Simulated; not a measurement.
# AlAs (F-43m): stress along the axis against strain, fitted and tested on a withheld row

System: AlAs (F-43m), 1 Al and 1 As in the cell. From the study “AlAs (F-43m): modes against uniaxial strain along [110]”.

Method: DFT LDA, scalar-relativistic, plane waves, PAW; PAW set soft_1. Settings shared by all rows: cutoff 420 eV. The PAW files were made for PBE; the program adapts parts of them to the functional of the run, but their partial waves stay those of PBE, an approximation that was not tested in this session. Only the zone centre was solved, so an instability at another wavevector cannot show here.

Stress is positive in compression; energies are extrapolated to zero smearing, and E0 is that at rest; the edges not held and the atoms are relaxed in each cell.

Results; the value marked ? is withheld:

| strain (%) | stress along the axis (GPa) |
| --- | --- |
| -4 | 4.795 |
| -3 | 3.517 |
| -2 | 2.294 |
| -1 | 1.124 |
| 0 | 0.004 |
| 1 | -1.071 |
| 2 | ? |
| 3 | -3.076 |
| 4 | -4.009 |

Q: What stress along the axis should the row at strain = 2 % hold? Fit a suitable law to the other rows.

**Law.** Hooke's law makes the stress proportional to the strain at first, and higher-order elasticity bends the line, so a cubic is fitted; stress is positive in compression. In symbols, σ = c0 + c1 x + c2 x² + c3 x³, x in %, with stress along the axis in GPa.

**Fit.** Least squares on 8 rows gives c0 = 0.002199, c1 = -1.09664, c2 = 0.024379 and c3 = -2.4129e-4.

| strain (%) | computed | fit | computed − fit |
| --- | --- | --- | --- |
| -4 | 4.795 | 4.7943 | 0.0007 |
| -3 | 3.517 | 3.5180 | -0.0010 |
| -2 | 2.294 | 2.2949 | -0.0009 |
| -1 | 1.124 | 1.1235 | 0.0005 |
| 0 | 0.004 | 0.0022 | 0.0018 |
| 1 | -1.071 | -1.0703 | -0.0007 |
| 3 | -3.076 | -3.0748 | -0.0012 |
| 4 | -4.009 | -4.0097 | 0.0007 |

The slope at zero strain gives a Young’s modulus of −100 c1 = 110 GPa along [110].

**Prediction.** At strain = 2 % the law predicts -2.0955 GPa. The computed value is -2.096 GPa, within one unit of its last digit of the prediction. The row lies between fitted rows, so this is an interpolation. The miss is of the size of the rounding of the printed values.

Measured cost of this study's runs, whether or not they are used above (LDA, AlAs, 2 atoms, cutoff 420 eV), all on 4 threads of Arm Neoverse V2, shared host:

| run | k-mesh | runs | wall time |
| --- | --- | --- | --- |
| cell relaxation | 8×8×8 | 1 | 2 s |
| cell relaxation | 12×12×12 | 9 | 2.5 to 16 s each |
| DFPT phonons | 12×12×12 | 9 | 27 to 29 s each |

[Hosts, paths, dates, database ids (printed as entryN), source tags and the programs' standing remarks are cut or masked in the printed files.]
